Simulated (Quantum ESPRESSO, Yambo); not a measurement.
Two runs on BaTiO3 (P4mm).

```cif
data_structure
_symmetry_space_group_name_H-M 'P 1'
_symmetry_Int_Tables_number 1
_cell_length_a 3.9905
_cell_length_b 3.9905
_cell_length_c 4.0230
_cell_angle_alpha 90.000
_cell_angle_beta 90.000
_cell_angle_gamma 90.000
_cell_volume 64.06
loop_
_atom_site_label
_atom_site_type_symbol
_atom_site_fract_x
_atom_site_fract_y
_atom_site_fract_z
_atom_site_occupancy
Ba1 Ba 0.00000 0.00000 0.00000 1
Ti2 Ti 0.50000 0.50000 0.52200 1
O3 O 0.50000 0.50000 0.97900 1
O4 O 0.50000 0.00000 0.48800 1
O5 O 0.00000 0.50000 0.48800 1
```

The cell and positions come from the Crystallography Open Database and are kept as given unless a step says otherwise. Spin-orbit coupling is left out unless a run names it.

The first (Yambo, G0W0 on PBE, norm-conserving files, 4×4×4 mesh, 129 bands, screening to 136.1 eV, Godby-Needs plasmon pole) moved the gap on the mesh from 1.85 eV to 3.33 eV.

Question: What gap does the second give (Yambo, one-shot COHSEX on PBE, norm-conserving files, 4×4×4 mesh, 129 bands, screening to 136.1 eV, static)?

3.76 eV, that is +0.42 eV from the first. The static limit lacks the factor Z and usually overshoots.

In the one-shot COHSEX run levels were corrected at 2 k points alone, so a gap called «on the mesh» is the least over those, and an edge elsewhere would be missed.

The 4×4×4 mesh is coarse for this cell, which bears on the long-range parts of exchange and screening.

Wall times in the study that this comes from, which may hold more runs than are used here (PBE, BaTiO3, 5 atoms, cutoff 76 Ry), all on 4 MPI ranks of Arm Neoverse V2, shared host:

| program | run | k-mesh | bands | wall time |
| --- | --- | --- | --- | --- |
| Quantum ESPRESSO's pw.x | SCF | 6×6×6 | – | 24 s |
| Quantum ESPRESSO's pw.x | states at fixed density | 4×4×4 | 287 | 79 s |

Each time is that of one step. Some steps read the files of earlier runs, which need not all be listed here.

[Paths, hosts, dates, memory and timing lines, banners, echoed tables and standing remarks are left out of the program output.]

[Logs are printed without paths, hosts, clocks, repeated set-up lines and the standing remarks that a program may print on its own settings, such as how far it seeks lower states.]

[Runs of the session that timed out or met a known fault of the program may be left out.]

[Hosts, paths, dates, database ids (printed as entryN), source tags and the programs' standing remarks are cut or masked in the printed files.]

[This study's Quantum ESPRESSO runs used version 7.5.]
